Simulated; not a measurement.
# Ba (Im-3m) as a conductor: channels at the Fermi level, part 2 of 2

Is Ba (Im-3m) a good ballistic conductor?

unnamed code; plane-wave DFT, PBE, PAW files; ballistic transport by layer matching (Landauer), zero bias.

So far. Step 3 (Current along the normal of (100)): The program's largest error estimate for it is 16 %, from the k-mesh. Step 4 (Current along the normal of (110)): The ballistic conductance of the lead is 2.9e14 S/m², 4.1 % over the 2.8e14 S/m² of the last finished run, within the error estimates, leads' steps apart, of 16 and 11 %.

## 8. Transmission mesh of span 130 Å: output.transmission.kmesh = [32, 32]

This rung of the mesh ladder takes 32×32 points.

Contents of input.yaml:

```yaml
crystal:
  lattice:
    - [4.3413853492, 0.0, 0.0]
    - [-1.4471284497, 4.0930973602, 0.0]
    - [0.0, 0.0, 7.0894525882]
  atoms:
    - { symbol: Ba, position: [0.0, 0.0, 0.0] }
    - { symbol: Ba, position: [0.5, 0.5, 0.5] }
hamiltonian:
  xc: pbe
scf:
  occupations: { method: fermi_dirac, width: 0.05 }
kpoints:
  mp_grid: { grid: [10, 10, 6] }
output:
  transmission:
    leads: [[0, 0]]
    kmesh: [32, 32]
    e_range: [-0.27, 0.27]
    de: 0.036
```

Run with:

```sh
$ dft run input.yaml --threads 4 --pin off --max-ram 14336MiB --backend cpu --events-out ev --progress --plain --runs-dir out
```

Elapsed: 9.3 min, on 4 threads of Arm Neoverse V1, shared host; peak memory 0.62 GiB; 31 min of CPU time.

This step gave:

```yaml
ballistic_conductance_of_the_lead: 2.94e14 S/m²
estimated_errors_of_the_lead_s_conductance: 0, 3.4, 0.2 % (band edges, k-mesh, distance from neutral)
lead_conductance_per_cell: 0.6749 G₀
```

Per spin. The open channels, zone mean, lead by energy, zero at the Fermi level:

```
energy (eV)  open channels, zone mean, lead
     -0.270                            1.02
     -0.234                            1.04
     -0.198                            1.01
     -0.162                           0.892
     -0.126                           0.833
     -0.090                           0.769
     -0.054                           0.729
     -0.018                           0.692
      0.018                           0.649
      0.054                           0.616
      0.090                           0.608
      0.126                           0.534
      0.162                           0.499
      0.198                           0.519
      0.234                           0.499
      0.270                           0.499
```

Open channels over k1 and k2. At -0.0180 eV from the Fermi level (the log's summary may quote the solved energy on the other side of it).

Ten even steps from '_' (0.00) to '@' (3.00), each cell a mean:
```
--------------------------..____________________::--++@@@@++----
----------------------------::::______::::::::::::..@@@@@@@@##--
----------------====--------------------------------%%@@@@@@@@@@
----------------::__..--------------------------------**@@@@@@**
------------::__________________::::--------------------==..----
..------==--________________________..----------------------__..
__--------::______________________________::----------------____
__------------______________________________..--------------____
____----------________________________________--------------____
______--------__________________________________::--------______
______..------::__________________________________--------______
________--------..__________________________________--------____
______::----------::________________________________--------::__
______--------------________________________________------------
______----------------..____________________________..----------
______------------------::::__________________________..++------
----....----------------------....__________________..==--------
--==%%%%%%==----------------------::::::::::______::------------
--@@@@@@@@@@**--------------------------------::++--------------
--==@@@@@@@@@@..------------______------------==----------------
------##@@@@##--..____________________::------------------------
--------++++------______________________........----------------
```
Columns: k1 (b1) from -0.5 to 0.469; rows upwards: k2 (b2) from -0.5 to 0.469.

K parallel (0, 0); listed up to 1.5 Å⁻¹. The Im kz of the slowest decaying states by energy, zero at the Fermi level:

```
energy (eV)  decay 1 (Å⁻¹)  decay 2 (Å⁻¹)  decay 3 (Å⁻¹)  decay 4 (Å⁻¹)
     -0.270          0.272          0.585          0.594          0.892
     -0.234          0.271          0.580          0.584          0.886
     -0.198          0.270          0.573          0.576          0.880
     -0.162          0.269          0.562          0.571          0.874
     -0.126          0.268          0.551          0.566          0.868
     -0.090          0.266          0.540          0.561          0.862
     -0.054          0.264          0.528          0.556          0.856
     -0.018          0.262          0.516          0.551          0.850
      0.018          0.260          0.504          0.546          0.844
      0.054          0.258          0.492          0.541          0.837
      0.090          0.255          0.479          0.536          0.831
      0.126          0.252          0.465          0.531          0.825
      0.162          0.249          0.451          0.526          0.818
      0.198          0.245          0.437          0.520          0.812
      0.234          0.242          0.422          0.515          0.805
      0.270          0.238          0.406          0.510          0.799
```

## 9. Conductance against the mesh

This step: plane-wave DFT, PBE, PAW files; ballistic transport by layer matching (Landauer), zero bias; conductance against the mesh across the current.

Table of ballistic conductance of the lead by span of the mesh:

```
span of the mesh (Å)  ballistic conductance of the lead (S/m²)
                20.0                                    2.9e14
                40.0                                    3.0e14
                70.0                                    2.9e14
               130.0                                    2.9e14
```

## 10. Results

- Sharvin conductance along the normal of (100): 2.8e14 S/m²
- Sharvin conductance along the normal of (110): 2.9e14 S/m²
- DOS at the Fermi level per atom: 1.20 states/eV an atom
- r.m.s. Fermi speed: 4.0e5 m/s
- resistivity × relaxation time: 6.3e-21 Ω m s

Ba (Im-3m) conducts ballistically at 0.28 to 0.29×10¹⁵ S/m², below copper's free-electron value, G0 k_F²/4π = 1.14×10¹⁵ S/m² for k_F = 1.36 Å⁻¹. The mean over these directions is 0.28×10¹⁵ S/m²; for a spherical Fermi surface 3/(4 G/A) would give ρλ = 26×10⁻¹⁶ Ω m², and narrow wires want a small ρλ. The best direction conducts 4.1 % more than the worst; with an error estimate of up to 16 % on each value, that isn't resolved. This Fermi surface has several sheets, so the spherical formula is a guide alone. With the measured resistivity, 34.3 µΩ cm at 300 K (CRC Handbook of Chemistry and Physics, 84th ed., 2003, Electrical Resistivity of Pure Metals), ρτ gives a relaxation time of 18 fs and a mean free path near 7.2 nm. A ballistic conductance counts channels; it says nothing of how often electrons scatter. Among the rungs at advised settings, the program's error estimates for the conductances, leads' steps apart, run from 11 to 16 %.

[Logs are printed without paths, hosts, clocks, repeated set-up lines and the standing remarks that a program may print on its own settings, such as how far it seeks lower states.]

[Hosts, paths, dates, database ids (printed as entryN), source tags and the programs' standing remarks are cut or masked in the printed files.]
